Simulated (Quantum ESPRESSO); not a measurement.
# Bands by layer and vacuum level of bilayer GaS, part 3 of 7

How far below the vacuum do the levels of bilayer GaS lie, and where along the normal do they sit?

Quantum ESPRESSO 7.5; DFT, PBEsol, plane waves, ultrasoft GBRV pseudopotentials, scalar-relativistic (the session's first sound run).

So far, gap on the k-mesh (eV): step 3 (relaxation) 1.87.

**4. Self-consistent run**

The self-consistent run comes first.

File scf.in:

```
&control
  calculation = 'scf'
  prefix = 'pes'
  outdir = './tmp'
  pseudo_dir = './pp'
  tprnfor = .true.
/
&system
  ibrav = 0
  nat = 8
  ntyp = 2
  ecutwfc = 40.0
  ecutrho = 200.0
  occupations = 'smearing'
  nbnd = 61
  smearing = 'fd'
  degauss = 0.00147
/
&electrons
  conv_thr = 4.8e-08
  mixing_beta = 0.3
  electron_maxstep = 120
  mixing_mode = 'local-TF'
/
ATOMIC_SPECIES
S 32.0600 s_pbesol_v1.4.uspp.F.UPF
Ga 69.7230 ga_pbesol_v1.4.uspp.F.UPF
CELL_PARAMETERS angstrom
 3.584999900 0.000000000 0.000000000
 -1.792499950 3.104699540 0.000000000
 0.000000000 0.000000000 27.400000080
ATOMIC_POSITIONS crystal
S 0.333333330 0.666666670 0.719914300
Ga 0.666666670 0.333333330 0.680746860
Ga 0.666666670 0.333333330 0.592277780
S 0.333333330 0.666666670 0.553255340
S 0.666666670 0.333333330 0.446744660
Ga 0.333333330 0.666666670 0.407722220
Ga 0.333333330 0.666666670 0.319253140
S 0.666666670 0.333333330 0.280085700
K_POINTS automatic
12 12 1 0 0 0
```

Run with:

```console
$ OMP_NUM_THREADS=1 mpirun -n 4 pw.x -nk 4 -in scf.in > scf.out
```

What it wrote:

```text
[banner, memory and clock lines left out]
Program PWSCF v.7.5 starts

          URL

     Message from routine setup:
     using ibrav=0 with symmetry is DISCOURAGED, use correct ibrav instead

     G-vector sticks info

     bravais-lattice index     =            0
     lattice parameter (alat)  =       6.7747  a.u.
     unit-cell volume          =    2058.0499 (a.u.)^3
     number of atoms/cell      =            8
     number of atomic types    =            2
     number of electrons       =       100.00
     number of Kohn-Sham states=           61
     kinetic-energy cutoff     =      40.0000  Ry
     charge density cutoff     =     200.0000  Ry
     scf convergence threshold =      4.8E-08
     mixing beta               =       0.3000
     number of iterations used =            8  local-TF  mixing
     Exchange-correlation= SLA  PW   PSX  PSC
                           (   1   4  10   8   0   0   0)

     celldm(1)=   6.774668  celldm(2)=   0.000000  celldm(3)=   0.000000
     celldm(4)=   0.000000  celldm(5)=   0.000000  celldm(6)=   0.000000

     crystal axes: (cart. coord. in units of alat)
               a(1) = (   1.000000   0.000000   0.000000 )
               a(2) = (  -0.500000   0.866025   0.000000 )
               a(3) = (   0.000000   0.000000   7.642957 )

     reciprocal axes: (cart. coord. in units 2 pi/alat)
               b(1) = (  1.000000  0.577351 -0.000000 )
               b(2) = (  0.000000  1.154701  0.000000 )
               b(3) = (  0.000000 -0.000000  0.130839 )

     PseudoPot. # 1 for S  read from file:
     ./pp/s_pbesol_v1.4.uspp.F.UPF
     Pseudo is Ultrasoft + core correction, Zval =  6.0
     Generated by new atomic code, or converted to UPF format
     Using radial grid of  907 points,  6 beta functions with:
                l(1) =   0
                l(2) =   0
                l(3) =   1
                l(4) =   1
                l(5) =   2
                l(6) =   2
     Q(r) pseudized with  8 coefficients,  rinner =    1.300   1.300   1.300
                                                       1.300   1.300

     PseudoPot. # 2 for Ga read from file:
     ./pp/ga_pbesol_v1.4.uspp.F.UPF
     Pseudo is Ultrasoft + core correction, Zval = 19.0
     Generated by new atomic code, or converted to UPF format
     Using radial grid of  871 points,  6 beta functions with:
                l(1) =   0
                l(2) =   0
                l(3) =   1
                l(4) =   1
                l(5) =   2
                l(6) =   2
     Q(r) pseudized with  8 coefficients,  rinner =    1.250   1.250   1.250
                                                       1.250   1.250

     atomic species   valence    mass     pseudopotential
     S                 6.00    32.06000     S ( 1.00)
     Ga               19.00    69.72300     Ga( 1.00)

     12 Sym. Ops., with inversion, found

   Cartesian axes

     site n.     atom                  positions (alat units)
         1        S      tau(   1) = (  -0.0000000   0.5773500   5.5022740  )
         2        Ga     tau(   2) = (   0.5000000   0.2886750   5.2029190  )
         3        Ga     tau(   3) = (   0.5000000   0.2886750   4.5267536  )
         4        S      tau(   4) = (  -0.0000000   0.5773500   4.2285068  )
         5        S      tau(   5) = (   0.5000000   0.2886750   3.4144502  )
         6        Ga     tau(   6) = (  -0.0000000   0.5773500   3.1162034  )
         7        Ga     tau(   7) = (  -0.0000000   0.5773500   2.4400380  )
         8        S      tau(   8) = (   0.5000000   0.2886750   2.1406830  )

     number of k points=    19  Fermi-Dirac smearing, width (Ry)=  0.0015
                       cart. coord. in units 2pi/alat
        k(    1) = (   0.0000000   0.0000000   0.0000000), wk =   0.0138889
        k(    2) = (   0.0000000   0.0962251   0.0000000), wk =   0.0833333
        k(    3) = (   0.0000000   0.1924502   0.0000000), wk =   0.0833333
        k(    4) = (   0.0000000   0.2886753   0.0000000), wk =   0.0833333
        k(    5) = (   0.0000000   0.3849004   0.0000000), wk =   0.0833333
        k(    6) = (   0.0000000   0.4811254   0.0000000), wk =   0.0833333
        k(    7) = (   0.0000000  -0.5773505   0.0000000), wk =   0.0416667
        k(    8) = (   0.0833333   0.1443376   0.0000000), wk =   0.0833333
        k(    9) = (   0.0833333   0.2405627   0.0000000), wk =   0.1666667
        k(   10) = (   0.0833333   0.3367878   0.0000000), wk =   0.1666667
        k(   11) = (   0.0833333   0.4330129   0.0000000), wk =   0.1666667
        k(   12) = (   0.0833333   0.5292380   0.0000000), wk =   0.1666667
        k(   13) = (   0.1666667   0.2886753   0.0000000), wk =   0.0833333
        k(   14) = (   0.1666667   0.3849004   0.0000000), wk =   0.1666667
        k(   15) = (   0.1666667   0.4811254   0.0000000), wk =   0.1666667
        k(   16) = (   0.1666667   0.5773505   0.0000000), wk =   0.0833333
        k(   17) = (   0.2500000   0.4330129   0.0000000), wk =   0.0833333
        k(   18) = (   0.2500000   0.5292380   0.0000000), wk =   0.1666667
        k(   19) = (   0.3333333   0.5773505   0.0000000), wk =   0.0277778

     Dense  grid:    98321 G-vectors     FFT dimensions: (  32,  32, 240)

     Smooth grid:    70463 G-vectors     FFT dimensions: (  27,  27, 216)

     Check: negative core charge=   -0.000001

     Initial potential from superposition of free atoms

     starting charge      95.9999, renormalised to     100.0000

     negative rho (up, down):  2.738E-03 0.000E+00
     Starting wfcs are   64 randomized atomic wfcs

     per-process dynamical memory:   117.3 Mb

     Self-consistent Calculation

     iteration #  1     ecut=    40.00 Ry     beta= 0.30
     Davidson diagonalization with overlap
     ethr =  1.00E-02,  avg # of iterations =  4.9

     negative rho (up, down):  3.056E-03 0.000E+00

     total energy              =   -1757.15112704 Ry
     estimated scf accuracy    <      18.42559334 Ry

     iteration #  2     ecut=    40.00 Ry     beta= 0.30
     Davidson diagonalization with overlap
     ethr =  1.00E-02,  avg # of iterations =  1.4

     negative rho (up, down):  7.136E-03 0.000E+00

     total energy              =   -1755.69251439 Ry
     estimated scf accuracy    <       5.53687015 Ry

     iteration #  3     ecut=    40.00 Ry     beta= 0.30
     Davidson diagonalization with overlap
     ethr =  5.54E-03,  avg # of iterations =  2.0

     negative rho (up, down):  1.591E-02 0.000E+00

     total energy              =   -1756.24619222 Ry
     estimated scf accuracy    <       0.48386264 Ry

[...]
Davidson diagonalization with overlap
     ethr =  4.42E-07,  avg # of iterations =  3.9

     negative rho (up, down):  5.542E-04 0.000E+00

     total energy              =   -1756.39006497 Ry
     estimated scf accuracy    <       0.00004258 Ry

     iteration # 13     ecut=    40.00 Ry     beta= 0.30
     Davidson diagonalization with overlap
     c_bands:  1 eigenvalues not converged
     ethr =  4.26E-08,  avg # of iterations =  9.2

     negative rho (up, down):  3.758E-04 0.000E+00

     total energy              =   -1756.39001323 Ry
     estimated scf accuracy    <       0.00020794 Ry

     iteration # 14     ecut=    40.00 Ry     beta= 0.30
     Davidson diagonalization with overlap
     ethr =  4.26E-08,  avg # of iterations =  3.2

     negative rho (up, down):  3.452E-04 0.000E+00

     total energy              =   -1756.39005800 Ry
     estimated scf accuracy    <       0.00000151 Ry

     iteration # 15     ecut=    40.00 Ry     beta= 0.30
     Davidson diagonalization with overlap
     ethr =  1.51E-09,  avg # of iterations =  4.9

     negative rho (up, down):  3.268E-04 0.000E+00

     total energy              =   -1756.39005725 Ry
     estimated scf accuracy    <       0.00000263 Ry

     iteration # 16     ecut=    40.00 Ry     beta= 0.30
     Davidson diagonalization with overlap
     ethr =  1.51E-09,  avg # of iterations =  2.0

     negative rho (up, down):  3.309E-04 0.000E+00

     total energy              =   -1756.39005766 Ry
     estimated scf accuracy    <       0.00000014 Ry

     iteration # 17     ecut=    40.00 Ry     beta= 0.30
     Davidson diagonalization with overlap
     ethr =  1.45E-10,  avg # of iterations =  2.0

     negative rho (up, down):  3.948E-04 0.000E+00

     total energy              =   -1756.39005798 Ry
     estimated scf accuracy    <       0.00000010 Ry

     iteration # 18     ecut=    40.00 Ry     beta= 0.30
     Davidson diagonalization with overlap
     ethr =  9.74E-11,  avg # of iterations =  2.4

     negative rho (up, down):  4.007E-04 0.000E+00

     End of self-consistent calculation

          k = 0.0000 0.0000 0.0000 (  8769 PWs)   bands (ev):

   -92.6378 -92.6378 -92.6377 -92.6377 -92.6195 -92.6195 -92.6195 -92.6195
   -92.5991 -92.5990 -92.5744 -92.5743 -13.4803 -13.4756 -13.3170 -13.3169
   -13.3167 -13.3167 -13.2491 -13.2491 -13.2491 -13.2491 -13.2261 -13.2261
   -13.2261 -13.2261 -13.2174 -13.1934 -13.0673 -13.0673 -13.0672 -13.0672
   -12.7811 -12.6256 -12.3737 -12.2466  -5.4964  -5.1857  -2.9063  -2.1798
    -0.2062  -0.2062  -0.0923  -0.0923  -0.0330  -0.0330   0.0191   0.0191
     0.3397   1.1740   3.2214   3.6304   4.2016   4.3819   5.9943   5.9943
     6.0825   6.0825   6.5691   6.7050   7.5152

          k = 0.0000 0.0962 0.0000 (  8745 PWs)   bands (ev):

   -92.6378 -92.6378 -92.6377 -92.6377 -92.6195 -92.6195 -92.6195 -92.6194
   -92.5991 -92.5989 -92.5744 -92.5742 -13.4864 -13.4803 -13.3479 -13.3405
   -13.3166 -13.3149 -13.3146 -13.3087 -13.2449 -13.2449 -13.2297 -13.2295
   -13.2235 -13.2235 -13.1577 -13.1491 -13.0678 -13.0677 -13.0596 -13.0596
   -12.6765 -12.5245 -12.2929 -12.1670  -5.4341  -5.1401  -2.8714  -2.2315
    -0.6927  -0.6378  -0.5305  -0.4992  -0.3269  -0.2060  -0.1393  -0.0787
     0.5099   1.2038   3.6648   3.9783   4.5965   4.7669   5.6657   5.7785
     6.1454   6.2230   6.6452   6.7800   6.9713

          k = 0.0000 0.1925 0.0000 (  8758 PWs)   bands (ev):

   -92.6379 -92.6378 -92.6378 -92.6377 -92.6196 -92.6196 -92.6195 -92.6194
   -92.5991 -92.5989 -92.5744 -92.5743 -13.5114 -13.5009 -13.4013 -13.3858
[...]
6.4738   6.4808   6.5080   6.6914   7.0299

          k = 0.0000 0.2887 0.0000 (  8790 PWs)   bands (ev):

[...]
6.3913   6.5660   6.6774   7.4484   7.5725

          k = 0.0000 0.3849 0.0000 (  8790 PWs)   bands (ev):

[...]
6.0679   6.1836   6.6639   6.8402   8.0740

          k = 0.0000 0.4811 0.0000 (  8824 PWs)   bands (ev):

[...]
5.7487   5.8011   6.5886   6.8247   8.4577

          k = 0.0000-0.5774 0.0000 (  8818 PWs)   bands (ev):

[...]
5.6351   5.6926   6.5530   6.8079   8.3923

          k = 0.0833 0.1443 0.0000 (  8765 PWs)   bands (ev):

[...]
6.4533   6.4778   6.5680   6.7722   6.9748

          k = 0.0833 0.2406 0.0000 (  8781 PWs)   bands (ev):

[...]
6.4087   6.5789   6.6085   6.7753   7.2855

          k = 0.0833 0.3368 0.0000 (  8795 PWs)   bands (ev):

[...]
6.2355   6.3713   6.5083   6.5545   7.7640

          k = 0.0833 0.4330 0.0000 (  8791 PWs)   bands (ev):

[...]
5.9845   6.0713   6.3736   6.4856   8.4978

          k = 0.0833 0.5292 0.0000 (  8822 PWs)   bands (ev):

[...]
5.6678   5.8850   6.3974   6.4771   8.5223

          k = 0.1667 0.2887 0.0000 (  8793 PWs)   bands (ev):

[...]
6.6977   6.7101   6.7533   6.8147   7.2747

          k = 0.1667 0.3849 0.0000 (  8773 PWs)   bands (ev):

[...]
6.4914   6.6524   6.6859   6.8307   7.7787

          k = 0.1667 0.4811 0.0000 (  8785 PWs)   bands (ev):

[...]
6.2952   6.3662   6.4848   6.6707   7.9643

          k = 0.1667 0.5774 0.0000 (  8806 PWs)   bands (ev):

[...]
6.1672   6.3076   6.4792   6.5486   7.8436

          k = 0.2500 0.4330 0.0000 (  8775 PWs)   bands (ev):

[...]
6.6086   6.9489   7.2457   7.3270   8.1935

          k = 0.2500 0.5292 0.0000 (  8805 PWs)   bands (ev):

[...]
-0.4890  -0.2763   3.4417   3.7293   4.5519   4.7576   5.6228   5.8847
     6.3817   6.9197   7.3317   7.5442   8.4297

          k = 0.3333 0.5774 0.0000 (  8817 PWs)   bands (ev):

   -92.6382 -92.6382 -92.6382 -92.6381 -92.6199 -92.6199 -92.6199 -92.6199
   -92.5990 -92.5990 -92.5742 -92.5742 -13.6137 -13.6137 -13.5390 -13.5390
   -13.3865 -13.3865 -13.3270 -13.3265 -13.2338 -13.2338 -13.2033 -13.2033
   -13.1852 -13.1851 -13.1056 -13.1051 -13.0938 -13.0938 -12.9424 -12.9424
   -10.6505 -10.6505 -10.5257 -10.5257  -5.9509  -5.9509  -5.0655  -5.0655
    -3.6227  -3.4658  -3.1691  -3.0200  -1.5650  -1.5650  -0.9463  -0.9463
    -0.4706  -0.4706   3.2407   3.5957   4.7433   4.7433   5.8101   5.8101
     6.1656   6.9453   8.0639   8.0640   8.9394

     the Fermi energy is     1.9691 ev

!    total energy              =   -1756.39005797 Ry
     estimated scf accuracy    <       0.00000002 Ry
     smearing contrib. (-TS)   =       0.00000000 Ry
     internal energy E=F+TS    =   -1756.39005797 Ry

     The total energy is F=E-TS. E is the sum of the following terms:
     one-electron contribution =   -8149.03833211 Ry
     hartree contribution      =    4086.62238010 Ry
     xc contribution           =    -225.48808762 Ry
     ewald contribution        =    2531.51398165 Ry

     convergence has been achieved in  18 iterations

     negative rho (up, down):  4.007E-04 0.000E+00

     Forces acting on atoms (cartesian axes, Ry/au):

     atom    1 type  1   force =     0.00000000   -0.00000000    0.00252292
     atom    2 type  2   force =    -0.00000000   -0.00000000    0.00114760
     atom    3 type  2   force =     0.00000000    0.00000000    0.00088355
     atom    4 type  1   force =     0.00000000    0.00000000    0.00019579
     atom    5 type  1   force =     0.00000000   -0.00000000   -0.00019579
     atom    6 type  2   force =    -0.00000000   -0.00000000   -0.00088355
     atom    7 type  2   force =     0.00000000    0.00000000   -0.00114760
     atom    8 type  1   force =     0.00000000    0.00000000   -0.00252292

     Total force =     0.004123     Total SCF correction =     0.000636
     SCF correction compared to forces is large: reduce conv_thr to get better values

     XML data file, charge density, pseudopotentials, collected wavefunctions

                                        0.00s GPU  (     561 calls)
```

It took 2.5 min on 4 MPI ranks of Arm Neoverse V1, shared host; 10 min of CPU time.

Numbers from this step:

| Property | Result |
| --- | --- |
| free energy | -23896.9041 eV |
| Fermi energy | 1.969 eV |
| gap on the k-mesh | 1.839 eV |

**5. Planar potential and vacuum level**

pp.x writes the bare plus Hartree potential and average.x takes its planar mean, whose flat part in the vacuum is the vacuum level.

File pp.in:

```
&inputpp
  prefix = 'pes'
  outdir = './tmp'
  filplot = 'v.dat'
  plot_num = 11
/
```

File average.in:

```
1
v.dat
1.0
400
3
3.779
```

Run with:

```console
$ OMP_NUM_THREADS=1 pp.x -in pp.in > pp.out
$ OMP_NUM_THREADS=1 average.x < average.in > average.out
```

What it wrote:

```text
[banner, memory and clock lines left out]
Program POST-PROC v.7.5 starts

          URL

     ./tmp/pes.save/

     IMPORTANT: XC functional enforced from input :
     Exchange-correlation= PBESOL
                           (   1   4  10   8   0   0   0)
     Any further DFT definition will be discarded
     Please, verify this is what you really want

     G-vector sticks info

     Check: negative core charge=   -0.000001

     negative rho (up, down):  4.007E-04 0.000E+00

     Calling punch_plot, plot_num =  11
     Writing data to file  v.dat
     Message from routine chdens:
     namelist plot not found or invalid, exiting
```

It took 2.4 s on 1 MPI rank.

This step gave:

```
ionisation potential, upper face                                    : 5.826 eV
upper vacuum level less the lowest empty level (Kohn–Sham affinity) : 3.987 eV
ionisation potential, lower face                                    : 5.826 eV
```

From the valence-band maximum. Table of planar mean, electrostatic potential by z:

```
z (Å)  planar mean, electrostatic potential (eV)
    0                                       5.83
    1                                       5.83
    2                                       5.83
    3                                       5.83
    4                                       5.83
    5                                       5.81
    6                                       5.60
    7                                      0.718
    8                                      -10.2
    9                                      -7.09
   10                                       2.43
   11                                      -7.86
   12                                      -10.8
   13                                       1.83
   14                                       4.54
   15                                      -9.48
   16                                      -9.09
   17                                      0.211
   18                                      -1.36
   19                                      -8.93
   20                                      -7.49
   21                                       5.03
   22                                       5.79
   23                                       5.82
   24                                       5.83
   25                                       5.83
   26                                       5.83
   27                                       5.83
```

(Continued in part 4 of 7.)

[Logs are printed without paths, hosts, clocks, repeated set-up lines and the standing remarks that a program may print on its own settings, such as how far it seeks lower states.]

[Hosts, paths, dates, database ids (printed as entryN), source tags and the programs' standing remarks are cut or masked in the printed files.]

[Maps of the electrostatic potential energy from the unnamed code leave out the sawtooth potential of an applied field or a dipole correction, so their vacuum need not be flat; work functions include it.]
